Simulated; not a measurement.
```
! title: The energy per atom of Nb2Al (P4_2/mnm)
! method: plane-wave PAW DFT, r2SCAN; relaxation of a reference phase for chemical potentials; PAW set soft_1
! program: unnamed code
! settings: cutoff 500 eV, 4×4×8 k-mesh, smearing width 0.05 eV, PAW set soft 1
! cost: 1 run, 6 min in all on 4 threads of Arm Neoverse V2, shared host (the runs of this entry)
! formation energy from Al (fcc) and Nb (bcc): -0.347 eV/atom
! volume per atom, start and end: 17.25 and 17.09 Å³
! cell vectors at the end, lengths: 9.966, 9.966, 5.160 Å
CELL_PARAMETERS angstrom
9.96626 0.00000 0.00000
0.00000 9.96626 0.00000
0.00000 0.00000 5.16041
ATOMIC_POSITIONS crystal
Al 0.00000 0.00000 0.00000
Al 0.50000 0.50000 0.50000
Al 0.93308 0.26111 0.00000
Al 0.23889 0.43308 0.50000
Al 0.76111 0.56692 0.50000
Al 0.06692 0.73889 0.00000
Al 0.43308 0.23889 0.50000
Al 0.56692 0.76111 0.50000
Al 0.26111 0.93308 0.00000
Al 0.73889 0.06692 0.00000
Nb 0.39623 0.39623 0.00000
Nb 0.10377 0.89623 0.50000
Nb 0.89623 0.10377 0.50000
Nb 0.60377 0.60377 0.00000
Nb 0.46485 0.12742 0.00000
Nb 0.37258 0.96485 0.50000
Nb 0.62742 0.03515 0.50000
Nb 0.53515 0.87258 0.00000
Nb 0.96485 0.37258 0.50000
Nb 0.03515 0.62742 0.50000
Nb 0.12742 0.46485 0.00000
Nb 0.87258 0.53515 0.00000
Nb 0.18144 0.18144 0.25281
Nb 0.31856 0.68144 0.75281
Nb 0.68144 0.31856 0.75281
Nb 0.81856 0.81856 0.25281
Nb 0.68144 0.31856 0.24719
Nb 0.31856 0.68144 0.24719
Nb 0.18144 0.18144 0.74719
Nb 0.81856 0.81856 0.74719
```

[Logs are printed without paths, hosts, clocks, repeated set-up lines and the standing remarks that a program may print on its own settings, such as how far it seeks lower states.]

[Hosts, paths, dates, database ids (printed as entryN), source tags and the programs' standing remarks are cut or masked in the printed files.]
